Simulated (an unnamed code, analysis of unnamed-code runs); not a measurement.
## Reproducing a measured local vibrational mode: Ga-H pair in Si

Aim: the local vibrational mode of the Ga-H pair in Si, to be set beside the measurement. Set-up: HSE06, 64-site cell, PBE lattice, 420 eV, k: the zone centre alone, relaxed with the hybrid, anharmonic cut along the mode. The model is a cell of 64 host atoms with Ga put on another atom's site and H put in between. The frequencies come from force constants among the defect atom and its neighbours, with the masses of the isotopes named. Exact exchange opens the gap, stiffens bonds and lessens the self-interaction error, at many times the cost.

Measured beforehand: Si-H stretch, 1H: 2171 cm⁻¹, by IR absorption (quoted in “Local vibrational modes of impurities in silicon”, 2008, M.D. McCluskey, quoting earlier work (1987)). The calculation is set beside it at the end.

Calculated with the unnamed code; plane-wave PAW DFT, HSE06; relaxation of all atoms of a defect supercell.

## 1. The structure

The cell holds 65 atoms: 63 Si, 1 Ga and 1 H. Cell: a = 10.940 Å, b = 10.940 Å, c = 10.940 Å, α = 90.0°, β = 90.0°, γ = 90.0°. It derives from Si (space group Fd-3m). Nearest the centre at fractional (0.346, 0.346, 0.346): H65 at 0.55 Å, Ga8 at 1.00 Å, Si4 at 2.06 Å, Si27 at 2.61 Å, Si49 at 2.61 Å, Si42 at 2.61 Å, Si7 at 3.43 Å, Si6 at 3.43 Å.

The host's primitive cell comes from a first run (plane-wave PAW DFT, PBE; relaxation of the host's cell and atoms): vectors of 3.868, 3.868 and 3.868 Å. That is 20.46 Å³ an atom, 2.2 % over the diffraction cell's volume. The supercell is built on it.

## 2. Relaxation, charge 0

Every later number rests on the structure around the defect, so the atoms are relaxed at the host's lattice first.

The input, relax/input.yaml:

```yaml
relax:
  f_tol: 0.01
  max_steps: 80
  random_displacement: { amplitude: 0.02, seed: 353 }
crystal:
  lattice:
    - [10.93956649, 0.0, 0.0]
    - [0.0, 10.93956649, 0.0]
    - [0.0, 0.0, 10.93956649]
  atoms:
    - { symbol: Si, position: [0.0, 0.0, 0.25] }
    - { symbol: Si, position: [0.0, 0.25, 0.0] }
    - { symbol: Si, position: [0.25, 0.0, 0.0] }
    - { symbol: Si, position: [0.236809349, 0.236809349, 0.236809349] }
    - { symbol: Si, position: [0.125, 0.125, 0.375] }
    - { symbol: Si, position: [0.125, 0.375, 0.125] }
    - { symbol: Si, position: [0.375, 0.125, 0.125] }
    - { symbol: Ga, position: [0.398748656, 0.398748656, 0.398748656] }
    - { symbol: Si, position: [0.0, 0.0, 0.75] }
    - { symbol: Si, position: [0.0, 0.25, 0.5] }
    - { symbol: Si, position: [0.25, 0.0, 0.5] }
    - { symbol: Si, position: [0.25, 0.25, 0.75] }
    - { symbol: Si, position: [0.125, 0.125, 0.875] }
    - { symbol: Si, position: [0.125, 0.375, 0.625] }
    - { symbol: Si, position: [0.375, 0.125, 0.625] }
    - { symbol: Si, position: [0.375, 0.375, 0.875] }
    - { symbol: Si, position: [0.0, 0.5, 0.25] }
    - { symbol: Si, position: [0.0, 0.75, 0.0] }
    - { symbol: Si, position: [0.25, 0.5, 0.0] }
    - { symbol: Si, position: [0.25, 0.75, 0.25] }
    - { symbol: Si, position: [0.125, 0.625, 0.375] }
    - { symbol: Si, position: [0.125, 0.875, 0.125] }
    - { symbol: Si, position: [0.375, 0.625, 0.125] }
    - { symbol: Si, position: [0.375, 0.875, 0.375] }
    - { symbol: Si, position: [0.0, 0.5, 0.75] }
    - { symbol: Si, position: [0.0, 0.75, 0.5] }
    - { symbol: Si, position: [0.25, 0.5, 0.5] }
    - { symbol: Si, position: [0.25, 0.75, 0.75] }
    - { symbol: Si, position: [0.125, 0.625, 0.875] }
    - { symbol: Si, position: [0.125, 0.875, 0.625] }
    - { symbol: Si, position: [0.375, 0.625, 0.625] }
    - { symbol: Si, position: [0.375, 0.875, 0.875] }
    - { symbol: Si, position: [0.5, 0.0, 0.25] }
    - { symbol: Si, position: [0.5, 0.25, 0.0] }
    - { symbol: Si, position: [0.75, 0.0, 0.0] }
    - { symbol: Si, position: [0.75, 0.25, 0.25] }
    - { symbol: Si, position: [0.625, 0.125, 0.375] }
    - { symbol: Si, position: [0.625, 0.375, 0.125] }
    - { symbol: Si, position: [0.875, 0.125, 0.125] }
    - { symbol: Si, position: [0.875, 0.375, 0.375] }
    - { symbol: Si, position: [0.5, 0.0, 0.75] }
    - { symbol: Si, position: [0.5, 0.25, 0.5] }
    - { symbol: Si, position: [0.75, 0.0, 0.5] }
    - { symbol: Si, position: [0.75, 0.25, 0.75] }
    - { symbol: Si, position: [0.625, 0.125, 0.875] }
    - { symbol: Si, position: [0.625, 0.375, 0.625] }
    - { symbol: Si, position: [0.875, 0.125, 0.625] }
    - { symbol: Si, position: [0.875, 0.375, 0.875] }
    - { symbol: Si, position: [0.5, 0.5, 0.25] }
    - { symbol: Si, position: [0.5, 0.75, 0.0] }
    - { symbol: Si, position: [0.75, 0.5, 0.0] }
    - { symbol: Si, position: [0.75, 0.75, 0.25] }
    - { symbol: Si, position: [0.625, 0.625, 0.375] }
    - { symbol: Si, position: [0.625, 0.875, 0.125] }
    - { symbol: Si, position: [0.875, 0.625, 0.125] }
    - { symbol: Si, position: [0.875, 0.875, 0.375] }
    - { symbol: Si, position: [0.5, 0.5, 0.75] }
    - { symbol: Si, position: [0.5, 0.75, 0.5] }
    - { symbol: Si, position: [0.75, 0.5, 0.5] }
    - { symbol: Si, position: [0.75, 0.75, 0.75] }
    - { symbol: Si, position: [0.625, 0.625, 0.875] }
    - { symbol: Si, position: [0.625, 0.875, 0.625] }
    - { symbol: Si, position: [0.875, 0.625, 0.625] }
    - { symbol: Si, position: [0.875, 0.875, 0.875] }
    - { symbol: H, position: [0.316442, 0.316442, 0.316442] }
basis:
  ecutwfc: 420
  xc_grid: 2
hamiltonian:
  xc: hse06
kpoints:
  mp_grid: { grid: [1, 1, 1] }
scf:
  occupations: { method: fermi_dirac, width: 0.01 }
  max_iter: 120
output:
  forces: true
checkpoint:
  write: "../relax.run"
  compress: false
  write_wavefunctions: true
  write_every: 100000
```

Run with:

```bash
> dft run input.yaml --threads 4 --pin off --max-ram 7536MiB --backend cpu --events-out ev --progress --plain --runs-dir out
```

Numbers of over 12 decimals in the logs are rounded to 6 here.

Log:

```text
[... repeated set-up lines and file paths are left out, and long positions are rounded to six places ...]
exact exchange: scf.exx.singularity resolves to wigner_seitz, which cuts the screened interaction at the faces of the exchange supercell's Wigner-Seitz cell, so that each pair interacts once, at the shortest of its separations (the periodic images that this [...]
Engine: dft, aarch64-unknown-linux-gnu
Pseudopotentials: kind: paw
Pseudopotential: Si, paw, valence charge 4, recommended cutoff 420 eV (normal), Si.paw
Pseudopotential: Ga, paw, valence charge 13, recommended cutoff 420 eV (normal), Ga.paw
Pseudopotential: H, paw, valence charge 1, recommended cutoff 420 eV (normal), H.paw
Functional definition: HSE06
  parameter a = 0.25
  parameter omega = 0.11/bohr
  exchange = pbe_x - a*pbe_x_sr(omega) + a*exact_x_sr(omega)
  correlation = pbe_c
Crystal: 65 atoms, lattice volume = 1309.183 Å³
Basis set: ecut = 420 eV, 25677 PW (Γ), exchange–correlation on 150×150×150 points (8 copies of the dense FFT grid, shifted against one another)
Bands: 198, of which v1, the nominal top of the filled ones, is band 133 counted from 1 (132 counted from 0)
Symmetry: 1 space group operations
k-points: 1
Non-local potential: Si, projectors of the file, l = 0: 2, l = 1: 2, l = 2: 2
Non-local potential: Ga, projectors of the file, l = 0: 2, l = 1: 2, l = 2: 3, l = 3: 1
Non-local potential: H, projectors of the file, l = 0: 2, l = 1: 1
PAW form: soft (Blöchl's): semilocal exchange-correlation on the pseudo side does not see the compensation charge
PAW frozen core: Si, regenerated for the run's functional, and the local potential with it (the file was generated under x = pbe(κ = 0.804, μ = 0.219515), c = pbe(β = 0.066725))
PAW frozen core: Ga, regenerated for the run's functional, and the local potential with it (the file was generated under x = pbe(κ = 0.804, μ = 0.219515), c = pbe(β = 0.066725))
PAW one-centre angular grid: Si, 110 points (default); XC on 64 Gauss nodes
PAW one-centre angular grid: Ga, 590 points (default); XC on 64 Gauss nodes
PAW one-centre angular grid: H, 110 points (default); XC on 64 Gauss nodes
Initial density: superposition of atomic densities (neutral atoms: chi_scale 0, normalization atom), corrected by the library's trained network
Initial wavefunctions: pseudopotential atomic-orbital guess
Functional: x = pbe(κ = 0.804, μ = 0.219515), c = pbe(β = 0.066725), warm-up for x = pbe(κ = 0.804, μ = 0.219515) + 0.25 (exact − pbe) at short range (hse, ω = 0.207870 Å⁻¹), c = pbe(β = 0.066725); [...]
SCF iter   1: F=—  HF=-43846.483578 eV  |F-HF|=—  |Δ(HF+E_count)|=         —  Δρ=2.03e-3  dr2=1.08e-1  ethr=1.77e-3  ⟨swp⟩=16.0  Hψ=1398  notcnv=0  reapply=1
preconditioner: auto → none  [insulator: Δε(μ)=0.584 eV  Ē_g=8.227 eV  σ=0.010 eV  W_gap=1.00  n_scr=202 (ndim 8)  ℏωp=16.7 eV  f_vac=0.000  D(μ)=0.00/eV (n_scr^D=0)]
SCF iter   2: F=—  HF=-43846.475128 eV  |F-HF|=—  |Δ(HF+E_count)|=   8.45e-3  Δρ=9.89e-4  dr2=2.00e-2  ethr=4.05e-5  ⟨swp⟩=8.0  Hψ=651  notcnv=0  defer=6
SCF iter   3: F=—  HF=-43846.474031 eV  |F-HF|=—  |Δ(HF+E_count)|=   1.10e-3  Δρ=3.77e-4  dr2=5.95e-3  ethr=7.52e-6  ⟨swp⟩=11.0  Hψ=605  notcnv=0  defer=1
iter 4 solved again at ethr=6.37e-8 eV; its pass at ethr=2.24e-6 eV (dr2=1.70e-4 eV) is discarded
SCF iter   4: F=—  HF=-43846.473114 eV  |F-HF|=—  |Δ(HF+E_count)|=   9.17e-4  Δρ=8.47e-5  dr2=1.90e-4  ethr=6.37e-8  ⟨swp⟩=4.0  Hψ=921  notcnv=0
SCF iter   5: F=—  HF=-43846.473146 eV  |F-HF|=—  |Δ(HF+E_count)|=   3.20e-5  Δρ=3.82e-5  dr2=3.28e-5  ethr=6.37e-8  ⟨swp⟩=3.0  Hψ=400  notcnv=0
SCF iter   6: F=—  HF=-43846.473159 eV  |F-HF|=—  |Δ(HF+E_count)|=   1.33e-5  Δρ=1.46e-5  dr2=4.47e-6  ethr=1.23e-8  ⟨swp⟩=4.0  Hψ=392  notcnv=0
SCF iter   7: F=—  HF=-43846.473162 eV  |F-HF|=—  |Δ(HF+E_count)|=   3.05e-6  Δρ=4.12e-6  dr2=3.02e-7  ethr=1.68e-9  ⟨swp⟩=3.0  Hψ=405  notcnv=0
SCF iter   8: F=-43846.473163 eV  HF=-43846.473163 eV  |F-HF|=6.47e-9  |Δ(HF+E_count)|=   3.52e-7  Δρ=1.35e-6  dr2=3.73e-8  ethr=1.14e-10  ⟨swp⟩=4.0  Hψ=457  notcnv=0
SCF 1 converged in 8 iterations: F = -43846.473163 eV  dr2 = 3.73e-8
  greatest PAW one-centre occupation: 0.994 electrons in one spin orbital (limit 2), on the Ga atom at site 7 (counted from 0), in its partial waves of l = 2
Initial density: handed on by an earlier stage of this run
Initial wavefunctions: those handed on with the density
Functional: x = pbe(κ = 0.804, μ = 0.219515) + 0.25 (exact − pbe) at short range (hse, ω = 0.207870 Å⁻¹), c = pbe(β = 0.066725); HSE06 as pw.x's `hse` composes it (authors' and Libxc's form: `xc: wpbeh`)
Exchange kernel: α = 0.2500, screened, ω = 0.2079 Å⁻¹, Wigner–Seitz truncation, v(0) = 945.9129 eV·Å³, q-mesh 1×1×1, nearest image of the exchange supercell L = 10.94 Å, pair-density grid 48×48×48, without the augmentation charges, whose exchange is taken in [...]
Frozen-core exchange: fock
iter 1 solved again at ethr=3.33e-5 eV; its pass at ethr=1.00e-1 eV (dr2=8.86e-2 eV) is discarded
SCF iter   1: F=—  HF=-43878.142402 eV  |F-HF|=—  |Δ(HF+E_count)|=         —  Δρ=3.67e-3  dr2=1.23e-1  ethr=3.33e-5  ⟨swp⟩=5.0  Hψ=1174  notcnv=0
SCF iter   2: F=—  HF=-43878.091346 eV  |F-HF|=—  |Δ(HF+E_count)|=   5.11e-2  Δρ=1.39e-3  dr2=3.24e-2  ethr=3.33e-5  ⟨swp⟩=4.0  Hψ=453  notcnv=0
SCF iter   3: F=—  HF=-43878.084300 eV  |F-HF|=—  |Δ(HF+E_count)|=   7.05e-3  Δρ=6.88e-4  dr2=2.01e-2  ethr=7.99e-6  ⟨swp⟩=4.0  Hψ=552  notcnv=0
SCF iter   4: F=—  HF=-43878.189431 eV  |F-HF|=—  |Δ(HF+E_count)|=   1.05e-1  Δρ=7.03e-4  dr2=1.18e-2  ethr=4.29e-6  ⟨swp⟩=5.0  Hψ=735  notcnv=0
SCF iter   5: F=—  HF=-43878.188411 eV  |F-HF|=—  |Δ(HF+E_count)|=   1.02e-3  Δρ=2.54e-4  dr2=1.02e-2  ethr=4.29e-6  ⟨swp⟩=5.0  Hψ=559  notcnv=0
SCF iter   6: F=—  HF=-43878.186546 eV  |F-HF|=—  |Δ(HF+E_count)|=   1.87e-3  Δρ=8.25e-5  dr2=7.55e-4  ethr=3.77e-6  ⟨swp⟩=4.0  Hψ=447  notcnv=0
SCF iter   7: F=—  HF=-43878.186473 eV  |F-HF|=—  |Δ(HF+E_count)|=   7.30e-5  Δρ=3.63e-5  dr2=4.22e-4  ethr=2.15e-7  ⟨swp⟩=4.0  Hψ=408  notcnv=0
SCF iter   8: F=—  HF=-43878.189672 eV  |F-HF|=—  |Δ(HF+E_count)|=   3.20e-3  Δρ=1.08e-4  dr2=3.59e-4  ethr=3.47e-8  ⟨swp⟩=5.0  Hψ=640  notcnv=0
SCF iter   9: F=-43878.189573 eV  HF=-43878.189583 eV  |F-HF|=1.05e-5  |Δ(HF+E_count)|=   8.88e-5  Δρ=2.13e-5  dr2=1.93e-5  ethr=3.47e-8  ⟨swp⟩=4.0  Hψ=402  notcnv=0
SCF 2 stopped early in 9 iterations: F = -43878.189573 eV  dr2 = 1.93e-5
  Residual-converged pass: ⟨swp⟩=5.0  Hψ=585  notcnv=0  max |occ|·‖R‖ = 5.4e-6 eV (tolerance 6.7e-6 eV)  dr2=1.79e-5  dr2_onsite=8.99e-8  max |Δocc| = 0.0e0
hybrid outer 1: dexx = +1.258e-1 eV, tail = 8.97e-5 eV
[...]
iter 1 solved again at ethr=6.64e-7 eV; its pass at ethr=1.00e-1 eV (dr2=1.76e-3 eV) is discarded
SCF iter   1: F=—  HF=-43878.834311 eV  |F-HF|=—  |Δ(HF+E_count)|=         —  Δρ=4.94e-4  dr2=1.63e-3  ethr=6.64e-7  ⟨swp⟩=7.0  Hψ=1039  notcnv=0
SCF iter   2: F=—  HF=-43878.833945 eV  |F-HF|=—  |Δ(HF+E_count)|=   3.67e-4  Δρ=2.22e-4  dr2=1.11e-3  ethr=5.58e-7  ⟨swp⟩=3.0  Hψ=340  notcnv=0
SCF iter   3: F=—  HF=-43878.842304 eV  |F-HF|=—  |Δ(HF+E_count)|=   8.36e-3  Δρ=2.08e-4  dr2=7.73e-4  ethr=9.90e-8  ⟨swp⟩=5.0  Hψ=537  notcnv=0
SCF iter   4: F=—  HF=-43878.842142 eV  |F-HF|=—  |Δ(HF+E_count)|=   1.62e-4  Δρ=6.73e-5  dr2=5.76e-4  ethr=9.90e-8  ⟨swp⟩=4.0  Hψ=461  notcnv=0
SCF iter   5: F=—  HF=-43878.842039 eV  |F-HF|=—  |Δ(HF+E_count)|=   1.03e-4  Δρ=2.83e-5  dr2=5.49e-5  ethr=9.90e-8  ⟨swp⟩=4.0  Hψ=379  notcnv=0
SCF iter   6: F=—  HF=-43878.842034 eV  |F-HF|=—  |Δ(HF+E_count)|=   5.04e-6  Δρ=1.40e-5  dr2=2.31e-5  ethr=1.51e-8  ⟨swp⟩=3.0  Hψ=368  notcnv=0
SCF iter   7: F=—  HF=-43878.842188 eV  |F-HF|=—  |Δ(HF+E_count)|=   1.54e-4  Δρ=2.70e-5  dr2=1.14e-5  ethr=1.55e-9  ⟨swp⟩=5.0  Hψ=567  notcnv=0
SCF iter   8: F=-43878.842184 eV  HF=-43878.842184 eV  |F-HF|=4.14e-7  |Δ(HF+E_count)|=   3.57e-6  Δρ=6.65e-6  dr2=1.24e-6  ethr=1.55e-9  ⟨swp⟩=3.0  Hψ=368  notcnv=0
SCF 28 stopped early in 8 iterations: F = -43878.842184 eV  dr2 = 1.24e-6
  Residual-converged pass: ⟨swp⟩=4.0  Hψ=464  notcnv=0  max |occ|·‖R‖ = 6.6e-6 eV (tolerance 6.7e-6 eV)  dr2=1.24e-6  dr2_onsite=1.13e-8  max |Δocc| = 0.0e0
hybrid outer 1: dexx = +9.577e-3 eV, tail = 1.92e-5 eV
SCF iter   1: F=—  HF=-43878.842340 eV  |F-HF|=—  |Δ(HF+E_count)|=         —  Δρ=1.54e-5  dr2=3.64e-6  ethr=3.61e-8  ⟨swp⟩=9.0  Hψ=546  notcnv=0
iter 2 solved again at ethr=8.99e-11 eV; its pass at ethr=1.24e-9 eV (dr2=2.39e-7 eV) is discarded
SCF iter   2: F=—  HF=-43878.842339 eV  |F-HF|=—  |Δ(HF+E_count)|=   1.15e-6  Δρ=4.17e-6  dr2=4.52e-7  ethr=8.99e-11  ⟨swp⟩=3.0  Hψ=689  notcnv=0
SCF iter   3: F=—  HF=-43878.842340 eV  |F-HF|=—  |Δ(HF+E_count)|=   1.24e-6  Δρ=3.11e-6  dr2=4.17e-7  ethr=8.99e-11  ⟨swp⟩=4.0  Hψ=459  notcnv=0
SCF iter   4: F=—  HF=-43878.842340 eV  |F-HF|=—  |Δ(HF+E_count)|=   2.98e-9  Δρ=1.71e-6  dr2=5.06e-7  ethr=8.99e-11  ⟨swp⟩=5.0  Hψ=438  notcnv=0
SCF iter   5: F=—  HF=-43878.842340 eV  |F-HF|=—  |Δ(HF+E_count)|=   8.72e-8  Δρ=6.05e-7  dr2=4.31e-8  ethr=8.99e-11  ⟨swp⟩=3.0  Hψ=366  notcnv=0
SCF iter   6: F=—  HF=-43878.842340 eV  |F-HF|=—  |Δ(HF+E_count)|=   3.76e-8  Δρ=5.23e-7  dr2=7.68e-9  ethr=1.38e-11  ⟨swp⟩=4.0  Hψ=424  notcnv=0
SCF iter   7: F=—  HF=-43878.842340 eV  |F-HF|=—  |Δ(HF+E_count)|=   1.52e-9  Δρ=1.28e-7  dr2=1.04e-9  ethr=2.36e-12  ⟨swp⟩=5.0  Hψ=383  notcnv=0  defer=1
SCF iter   8: F=-43878.842340 eV  HF=-43878.842340 eV  |F-HF|=1.33e-9  |Δ(HF+E_count)|=   3.63e-9  Δρ=1.74e-7  dr2=1.54e-9  ethr=1.03e-12 (applied; sched 1.00e-12)  ⟨swp⟩=5.0  Hψ=405  notcnv=0
SCF 29 converged in 8 iterations: F = -43878.842340 eV  dr2 = 1.54e-9
  Residual-converged pass: ⟨swp⟩=4.0  Hψ=466  notcnv=0  max |occ|·‖R‖ = 2.1e-7 eV (tolerance 2.3e-7 eV)  dr2=1.59e-9  dr2_onsite=8.06e-12  max |Δocc| = 0.0e0
hybrid outer 2: dexx = +1.532e-6 eV, tail = 1.61e-8 eV, Δε = 3.99e-4 eV (about 1.23e-5 eV left of the loop's levels), ΔF = 1.12e-2 eV/Å (tail 8.58e-3)
SCF iter   1: F=—  HF=-43878.842340 eV  |F-HF|=—  |Δ(HF+E_count)|=         —  Δρ=3.64e-7  dr2=3.67e-9  ethr=3.03e-11  ⟨swp⟩=13.0  Hψ=683  notcnv=0
SCF iter   2: F=—  HF=-43878.842340 eV  |F-HF|=—  |Δ(HF+E_count)|=  9.75e-10  Δρ=1.05e-7  dr2=2.90e-10  ethr=1.26e-12  ⟨swp⟩=4.0  Hψ=363  notcnv=0
SCF iter   3: F=-43878.842340 eV  HF=-43878.842340 eV  |F-HF|=1.60e-10  |Δ(HF+E_count)|=  6.48e-10  Δρ=7.23e-8  dr2=1.88e-10  ethr=1.00e-12  ⟨swp⟩=3.0  Hψ=336  notcnv=0
SCF 30 converged in 3 iterations: F = -43878.842340 eV  dr2 = 1.88e-10
  Residual-converged pass: ⟨swp⟩=4.0  Hψ=445  notcnv=0  max |occ|·‖R‖ = 2.1e-7 eV (tolerance 2.3e-7 eV)  dr2=2.27e-10  dr2_onsite=6.30e-12  max |Δocc| = 0.0e0
hybrid outer 3: dexx = +5.857e-10 eV, tail = 4.14e-10 eV, Δε = 8.02e-6 eV (about 1.36e-6 eV left of the loop's levels), ΔF = 1.85e-3 eV/Å (tail 4.56e-4)
relax step  11: F+E_penalty+E_count = -43878.84234027 eV  Δ(F+E_penalty+E_count) = -3.085e-4 eV  max|allowed force component| = 9.708e-3 eV/Å  Δτ_max = 0.0420 Å  (19 SCF iters, accepted)
hybrid SCF converged: 3 outer / 19 inner (+0 warm-up), last move |dexx| = 5.86e-10 eV, tail = 4.14e-10 eV
Stability not checked: this state was not tested for a lower state beside it, because the functional holds exact exchange (a hybrid, or Hartree-Fock), whose exchange loop this test does not read (fock_operator; see scf.lower_state_search)
Free energy (F): -43878.842340 eV
Harris-Foulkes:  -43878.842340 eV  (|F-HF|=1.60e-10)
Internal energy: -43878.842340 eV  (E = F + TS)
E sigma→0 (E₀):  -43878.842340 eV
Fermi energy:    6.371835 eV
--- Per-component energies (eV) ---
  E_band       = -51.152924
  E_kinetic    = 2685.698785
  E_local      = -4594.069114  (includes V_loc(G=0)·N_el)
  E_nonlocal   = 2013.429592
  E_hartree    = 1837.284083
  E_xc         = -2895.143397
  E_vxc        = -2459.040422  (∫ρ·V_xc dr)
  E_exx        = -402.253960  (= α·E_x^exact, valence–valence)
  E_paw        = -34575.267442  (= ΣΔE_a)
  E_vpaw       = -567.230858  (= ΣTr[D̂ρ^β])
  E_aug_tail   = -0.001070  (compensation charges beyond the density's cutoff)
  E_ewald      = -7944.907734
  E_core_change = -3.612083  (= ΣΔE_core)
  E_smearing   = -0.000000  (= −TS)
  E_closure    = -0.000000  (closes the sum)
  Σ components = -43878.842340   (vs F -43878.842340, Δ=-7.28e-12)
--- Forces (eV/Å), atoms counted from 1 ---
  atom   1  Si    -0.00354757    -0.00451988     0.00919190
  atom   2  Si    -0.00385900     0.00970794    -0.00382293
  [... 1 atom left out ...]
  atom   4  Si    -0.00826530    -0.00834214    -0.00927691
  atom   5  Si    -0.00105020    -0.00038250    -0.00436235
  atom   6  Si    -0.00051597    -0.00575707    -0.00053672
  atom   7  Si     0.00407972     0.00533911     0.00457677
  atom   8  Ga     0.00498792    -0.00120753    -0.00153424
  [... 14 atoms left out ...]
  atom  23  Si    -0.00208683    -0.00211317     0.00440411
  [... 3 atoms left out ...]
  atom  27  Si     0.00327331     0.00201025     0.00243652
  [... 14 atoms left out ...]
  atom  42  Si    -0.00104688     0.00081556    -0.00197126
  [... 6 atoms left out ...]
  atom  49  Si    -0.00068381    -0.00133871     0.00009936
  [... 15 atoms left out ...]
  atom  65  H     -0.00482404     0.00473577     0.00436270
  max |Σ_I F_I| component: 3.41e-5 eV/Å
--- Band table (eV) ---
  k-point 0: bands = ["-11.4073", "-11.2625", "-11.2615", "-11.1578", [... 172 left out ...] "9.9563", "10.0091", "10.0261", "10.6124"]
  guard bands above this table: 18 of the run's 198 bands. The solve was not asked for them (output.publish_guard_bands: true or output.eigenvalues: true publishes all)
--- Relaxed structure (11 steps of the walk, 11 accepted, 0 SCFs on fresh bases) ---
  F+E_penalty+E_count = -43878.84234027 eV   max|allowed force component| = 9.708e-3 eV/Å
  atoms:
    - { symbol: Si, position: [-0.002705, -0.002767, 0.248934] }
    - { symbol: Si, position: [-0.002941, 0.249128, -0.003284] }
    [... 1 atom left out ...]
    - { symbol: Si, position: [0.230893, 0.232804, 0.232307] }
    - { symbol: Si, position: [0.119558, 0.119627, 0.375807] }
    - { symbol: Si, position: [0.119274, 0.375972, 0.119016] }
    - { symbol: Si, position: [0.377021, 0.121902, 0.121583] }
    - { symbol: Ga, position: [0.402414, 0.401270, 0.401129] }
    [... 14 atoms left out ...]
    - { symbol: Si, position: [0.375467, 0.626199, 0.123749] }
    [... 3 atoms left out ...]
    - { symbol: Si, position: [0.246393, 0.507458, 0.507202] }
    [... 14 atoms left out ...]
    - { symbol: Si, position: [0.506933, 0.244564, 0.506451] }
    [... 6 atoms left out ...]
    - { symbol: Si, position: [0.507022, 0.506772, 0.244500] }
    [... 15 atoms left out ...]
    - { symbol: H, position: [0.296750, 0.318230, 0.315632] }
```

Wall time 29 min (4 threads of Arm Neoverse N1, shared host); peak memory 2.6 GiB; 1.8 h of CPU time.

Step by step:

```csv
step,energy less that of the first step (eV),largest force component (eV/Å)
1,0.0000,1.3035
2,-0.5984,0.3016
3,-0.6498,0.1435
4,-0.6523,0.0708
5,-0.6530,0.0181
6,-0.6532,0.0016
7,-0.6537,0.0405
8,-0.6539,0.0054
9,-0.6539,0.0054
10,-0.6539,0.0057
11,-0.6542,0.0097
```

The atoms that moved most (Å, from the sites as typed, ahead of the random displacement, the mean shift of all atoms taken out):

```csv
atom,dx,dy,dz,length
H65,-0.214,0.017,-0.008,0.215
Si42,0.077,-0.062,0.072,0.122
Si49,0.078,0.072,-0.059,0.121
Si27,-0.038,0.079,0.080,0.119
Si4,-0.063,-0.046,-0.048,0.092
Si6,-0.061,0.008,-0.064,0.089
Si5,-0.058,-0.061,0.010,0.085
Si31,-0.004,0.043,0.043,0.061
```

Neighbours of the ideal centre at the end:

```
atom  distance (Å)
 H65         0.697
 Ga8         1.059
 Si4         2.155
Si42         2.725
Si27         2.726
Si49         2.728
 Si7         3.482
 Si5         3.514
 Si6         3.521
```

Neighbours of the added atoms: H65: Si4 1.49, Ga8 1.74, Si6 2.97 Å.

Numbers from this step:

- free energy: -43878.8423 eV

The relaxation ends 10 meV an atom lower than the displaced start, with a largest force component of 0.0097 eV/Å.

(Continued in part 2 of 2.)

[Logs are printed without paths, hosts, clocks, repeated set-up lines and the standing remarks that a program may print on its own settings, such as how far it seeks lower states.]

[Hosts, paths, dates, database ids (printed as entryN), source tags and the programs' standing remarks are cut or masked in the printed files.]

[For some hosts the program warned that the k-mesh of the response run may be too coarse for force constants and the static dielectric constant; such warnings are not shown here.]
